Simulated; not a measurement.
# Zn_i (4-fold void) (0) in a 54-atom cell of ZnS (F-43m), part 2 of 2

One charge state (0) of a self-interstitial in ZnS (F-43m), run in a cell of 54 host atoms with 1 Zn put in.

Plane-wave PAW DFT, r2SCAN; relaxation and single points of a defect supercell.

So far: The structure; Relaxation, r2SCAN.

### Step 3. Single point

Level of this step: plane-wave PAW DFT, r2SCAN; single point of a neutral defect supercell on the structure relaxed with r2SCAN; PAW set soft_1.

The relaxed structure is kept and the sampling changed to a 2×2×2 shifted mesh. This run also reports how far each state near the gap is spread.

The sampling is now a 2×2×2 shifted mesh.

q0.point/input.yaml

```yaml
crystal:
  checkpoint: "../q0.relax.run"
  host: checkpoint
basis:
  ecutwfc: 500
  xc_grid: 2
hamiltonian:
  xc: r2scan
  pseudopotentials: { kind: paw, paw: { folder: soft_1 } }
kpoints:
  mp_grid: { grid: [2, 2, 2], shift: [0.5, 0.5, 0.5] }
scf:
  occupations: { method: fermi_dirac, width: 0.01 }
  max_iter: 60
output:
  forces: true
  eigenvalues: true
  charged_corrections:
    epsilon: 6.09
    static_epsilon: 9.21
    defect_position: [0.083333, 0.75, 0.75]
  eigenstates: { localisation: true }
  populations: true
  band_densities: [{ bands: [v1, v1] }, { bands: [c1, c1] }]
  write_density: true
  write_potential: true
  volumetric_format: npy
  elf: true
checkpoint:
  read: "../q0.relax.run"
  write: "../q0.point.run"
  compress: false
  write_wavefunctions: false
  write_every: 100000
```

Run with:

```console
$ dft run input.yaml --threads 8 --pin off --max-ram 15073MiB --backend cpu --events-out ev --progress --plain --runs-dir out
```

Numbers of over 12 decimals in the logs are rounded to 6 here.

The program printed:

```text
[...]
crystal.checkpoint: the structure is that of <dir>, a `relax` run, at its step 10: its result, under r2scan at a charge of 0 e; 55 atoms read, 0 with a starting moment; crystal.structure_sha256 for this input is
[...]
Crystal: 55 atoms, lattice volume = 1057.178 Å³
Basis set: ecut = 500 eV, 26813 PW (Γ), exchange–correlation on 180×180×180 points (8 copies of the dense FFT grid, shifted against one another)
Bands: 304, of which v1, the nominal top of the filled ones, is band 249 counted from 1 (248 counted from 0)
Symmetry: 1 space group operations
[...]
k-points: 4 of 8 (time reversal used)
[...]
Stability of the state it starts from, as read at its close in the unpolarized treatment: not read negative (Ritz values of 1 − χ₀K, real part plus size of imaginary part, from 0.99 to 1.1, by its mixing steps under no symmetry)
[...]
SCF iter   9: F=-117624.897076 eV  HF=-117624.897076 eV  |F-HF|=4.66e-10  |Δ(HF+E_count)|=   3.01e-8  Δρ=9.00e-7  dr2=1.07e-8  dr2_τ=2.43e-10  ethr=2.01e-11  ⟨swp⟩=23.0  Hψ=12541  notcnv=0
SCF 1 converged in 9 iterations: F = -117624.897076 eV  dr2 = 1.07e-8
[...]
SCF converged after 9 iterations
Free energy (F): -117624.897076 eV
[...]
Internal energy: -117624.897076 eV  (E = F + TS)
E sigma→0 (E₀):  -117624.897076 eV
Fermi energy:    8.544816 eV
[...]
--- Forces (eV/Å), atoms counted from 1 ---
  atom   1  Zn     0.02378136     0.00713050     0.00700840
  atom   2  S     -0.01554266    -0.05150426    -0.04536017
  [... 2 atoms left out ...]
  atom   5  Zn     0.00229869     0.05441539     0.00357080
  [... 4 atoms left out ...]
  atom  10  S     -0.16118694    -0.08504468    -0.07940550
  [... 1 atom left out ...]
  atom  12  S      0.01182367     0.13916706     0.00986152
  atom  13  Zn     0.00320006     0.00230319     0.05667659
  [... 2 atoms left out ...]
  atom  16  S      0.00553031     0.00598279     0.14213209
  atom  17  Zn     0.05183294     0.05109326     0.05017558
  [... 17 atoms left out ...]
  atom  35  Zn     0.05392015     0.00375017     0.00255697
  [... 16 atoms left out ...]
  atom  52  S     -0.08333794    -0.15852934    -0.07883307
  [... 1 atom left out ...]
  atom  54  S      0.13906999     0.01186096     0.00680445
  atom  55  Zn    -0.00015973     0.00014281    -0.01252366
  max |Σ_I F_I| component: 5.75e-4 eV/Å
--- Band table (eV) ---
[...]
[... further k-points left out ...]
--- Löwdin populations: 55 sites ---
  site symbol       q [e]
     0     Zn     10.6732
     1      S      7.1307
  [... 2 atoms left out ...]
     4     Zn     10.7072
  [... 4 atoms left out ...]
     9      S      7.1357
  [... 1 atom left out ...]
    11      S      7.1455
    12     Zn     10.7078
  [... 2 atoms left out ...]
    15      S      7.1489
    16     Zn     10.7266
  [... 17 atoms left out ...]
    34     Zn     10.7071
  [... 16 atoms left out ...]
    51      S      7.1357
  [... 1 atom left out ...]
    53      S      7.1454
    54     Zn     11.6039
  spilling = 0.010999 (of n_electrons = 498.000000)
--- Band densities, each state counted as filled ---
  window                                       electrons  max residual (eV)  cut levels
  bands: [v1, v1]                               2.000000             2.8e-9           0
  bands: [c1, c1]                               2.000000             1.6e-4           0
```

Elapsed: 81 s, on 8 threads of Arm Neoverse V2, shared host; peak memory 7.3 GiB.

Reading the cycles: dr2 is the Hartree energy of the density residual (eV), the measure of convergence; HF is the Harris–Foulkes estimate of the energy, which meets the free energy F at convergence.

Under r2SCAN at a 2×2×2 shifted mesh the largest force component on this structure is 0.16 eV/Å, so it isn't at rest in these settings.

From eigenstates.tsv, first k-point; energies on the run's zero. The participation number counts the atoms that a state is spread over, of 55; bands count from 0.

```csv
spin,band,energy (eV),occupation,participation,largest share on,share
both,243,5.184,2.00,46.6,S24,0.03
both,244,5.302,2.00,41.7,S48,0.04
both,245,5.305,2.00,41.5,S10,0.04
both,246,5.711,2.00,41.1,S26,0.04
both,247,5.712,2.00,41.2,S22,0.04
both,248,7.773,2.00,8.9,Zn55,0.29
both,249,9.041,0.00,51.8,Zn55,0.03
both,250,9.383,0.00,33.6,Zn17,0.08
both,251,9.687,0.00,22.4,Zn5,0.10
both,252,9.688,0.00,22.4,Zn13,0.12
both,253,9.762,0.00,46.0,Zn53,0.04
```

Under r2SCAN at the first k-point of a 2×2×2 shifted mesh, the highest filled state is spread over 9 of 55 atoms, and the lowest empty one, 1.27 eV above it, is spread over 52 of 55 atoms.

Valence electrons by atom (Löwdin), nearest atoms first, with the excess over far atoms of the same element, which can also hold differences between inequivalent host sites (the log counts sites from 0):

```csv
atom,distance from the centre (Å),electrons,excess
Zn55,0.15,11.604,0.931
Zn17,2.28,10.727,0.054
Zn13,2.47,10.708,0.035
Zn35,2.50,10.707,0.034
Zn5,2.51,10.707,0.034
S16,2.75,7.149,0.019
S12,2.77,7.145,0.015
S54,2.77,7.145,0.015
```

Smooth density of the highest filled band in the ac plane at fractional y = 0.750, through the centre, with atoms of Zn within 0.45 Å of it.

Ten steps, logarithmic in the rise over the least value, from '_' (0.00 Å⁻³) to '@' (0.11 Å⁻³), each cell a mean:
```
________________________________________________________________
----::____________________________________________________..::--
####**==::________________________________________________--++**
@@@@%%##**--____________________________________________..--**%%
@@%%####%%**==..________________________________________..==**%%
@@%%@@@@##%%**==..______________________________________..--**%%
@@@@@@@@##%%%%**--________________________________________::==##
##%%@@@@@@@@%%**--..______________________________________..::==
--**##%%%%%%##++--__________________________________________..::
..--==++++++==--::______________________________________________
____..........__________________________________________________
________________________________________________________________
________________________________________________________________
________________________________________________________________
________________________________________________________________
________________________________________________________________
________________________________________________________________
________________________________________________________________
________________________________________________________________
________________________________________________________________
________________________________________________________________
________________________________________________________________
________________________________________________________________
________________________________________________________________
```
Columns run along a (11.4 Å), rows up along c (11.4 Å). Atoms in or near the plane, at fractional coordinates: Zn at (0.09, 0.75).

Smooth density of the lowest empty band in the ac plane at fractional y = 0.750, through the centre, with atoms of Zn within 0.45 Å of it.

Values in units of 1e-2 Å⁻³, 13 rows by 16 columns, each cell a mean:
```
1.0 0.4 0.1 0.1 0.2 0.2 0.2 0.1 0.1 0.1 0.1 0.1 0.1 0.1 0.5 0.9
1.3 0.8 0.3 0.1 0.1 0.2 0.2 0.1 0.0 0.1 0.1 0.1 0.1 0.1 0.2 0.8
0.7 1.2 0.5 0.4 0.2 0.2 0.1 0.1 0.1 0.0 0.1 0.1 0.1 0.1 0.2 0.6
0.8 1.5 0.7 1.1 0.8 0.5 0.2 0.1 0.1 0.1 0.1 0.1 0.1 0.2 0.3 0.6
0.7 0.7 0.7 1.1 1.1 0.8 0.4 0.2 0.1 0.1 0.1 0.2 0.1 0.1 0.3 0.4
0.4 0.3 0.2 0.3 0.5 0.6 0.5 0.2 0.1 0.1 0.2 0.2 0.1 0.1 0.1 0.3
0.2 0.1 0.1 0.1 0.1 0.3 0.3 0.2 0.1 0.0 0.1 0.2 0.1 0.1 0.1 0.1
0.1 0.1 0.1 0.1 0.1 0.1 0.2 0.2 0.1 0.1 0.1 0.2 0.2 0.2 0.1 0.1
0.2 0.1 0.1 0.1 0.1 0.1 0.1 0.1 0.1 0.1 0.1 0.2 0.1 0.1 0.2 0.2
0.1 0.1 0.0 0.1 0.1 0.1 0.1 0.0 0.0 0.1 0.1 0.1 0.1 0.0 0.1 0.1
0.1 0.1 0.0 0.0 0.1 0.1 0.1 0.1 0.0 0.0 0.1 0.1 0.1 0.1 0.1 0.1
0.2 0.1 0.1 0.1 0.1 0.1 0.2 0.1 0.1 0.1 0.1 0.1 0.2 0.2 0.3 0.2
0.5 0.2 0.2 0.2 0.2 0.2 0.2 0.1 0.1 0.1 0.1 0.1 0.2 0.3 0.5 0.6
```
Columns run along a (11.4 Å), rows up along c (11.4 Å). Atoms in or near the plane, at fractional coordinates: Zn at (0.09, 0.75).

Electrostatic potential energy in the ac plane at fractional y = 0.750, through the centre, with atoms of Zn within 0.45 Å of it. With pseudopotentials it is smooth inside the atoms' cores, unlike the true potential.

Values in eV, 13 rows by 16 columns, each cell a mean:
```
  3   9  10   9  -2  -7   7  10  10   2  -8   5  10  10   7  -2
  4   6  10  10   9   7   8  10  10  10   8   8  10  11  10   8
-10 -13  -2   9  10  10  10  10  10  10  10  10  10  10  10   8
 -1 -14 -14   5   7   8  10  10   9   5   5   9  10  10   6   3
 -3   5   3   6   1  -2   7  10   9   0 -12   3  10  10   5 -11
  3   8  10  10   8   3   6  10  10   9   3   5   9  10  10   6
 10  10  11  11  10  10   9  10  10  10  10  10  10  10  10  10
 10  10  10   9   8  10  10  10   9   8   9  10  10  10   8   8
  2  10  10   7  -4   0   9  10   8  -1  -6   7  10  10   4  -9
 -1   8  10   9   3  -4   6  10  10   6  -5   3   9  10   9   0
  9   9  10  10  10   9   9  10  10  10   9   8  10  10  10  10
 10  10  10  10   9  10  10  10  10   9  10  10  10  10   9  10
  8  10  10   7   0   4  10  10   8   1   2   9  10   9   4   0
```
Columns run along a (11.4 Å; values clipped at the 3rd and 97th percentile), rows up along c (11.4 Å). Atoms in or near the plane, at fractional coordinates: Zn at (0.09, 0.75).

From the caveats of place-levels on the r2SCAN run of this state at a 2×2×2 shifted mesh, each cut to its opening words:

- charge 0: its alignment with the host at atomic sites is doubtful: the mean over the far sites moves by -0.0601 eV from their farther parts to their nearer, more than [...]

### Step 4. Results

| Property | Result |
| --- | --- |
| charge | 0 |
| total moment | none, the run has no spin polarisation |
| energy gained in the first finished relaxation of this state as set up | 1.42 eV, from the start as set up |
| largest displacement from the places given at the start | 0.19 Å |
| neighbours of Zn55 | Zn 2.43, Zn 2.45, Zn 2.45, Zn 2.45, S 2.65, S 2.70, S 2.70 Å |
| highest filled state at the first k-point | spread over 9 of 55 atoms |
| lowest empty state at the first k-point | 1.27 eV above it, spread over 52 of 55 atoms |

What this shows: At charge 0 the cell relaxes by 1.42 eV from its start (a figure that depends in part on that start) in its first finished relaxation; after the last one (r2SCAN) atoms stand up to 0.19 Å from the places given at the start; at the first k-point the highest filled state is spread over 9 of 55 atoms and the lowest empty one lies 1.27 eV above it. place-levels (r2SCAN) holds charge 0 at 0 μB, and puts (+1/0) at 2.11 eV and (0/−1) at 2.70 eV (with band filling) above the valence top, with a gap of 2.70 eV. The energy fell by 1.421 eV from the randomly displaced start; against the sites as typed, Zn35 ends farthest off, by 0.19 Å, once the mean shift is taken out. What this leaves open: r2SCAN makes the gap too small and tends to spread out bound carriers; force components of up to 0.16 eV/Å remain in a run at the final settings.

[Logs are printed without paths, hosts, clocks, repeated set-up lines and the standing remarks that a program may print on its own settings, such as how far it seeks lower states.]

[Hosts, paths, dates, database ids (printed as entryN), source tags and the programs' standing remarks are cut or masked in the printed files.]

[A defect's name tells the site on which it was built; relaxed atoms can leave that site.]

[For some hosts the program warned that the k-mesh of the response run may be too coarse for force constants and the static dielectric constant; such warnings are not shown here.]
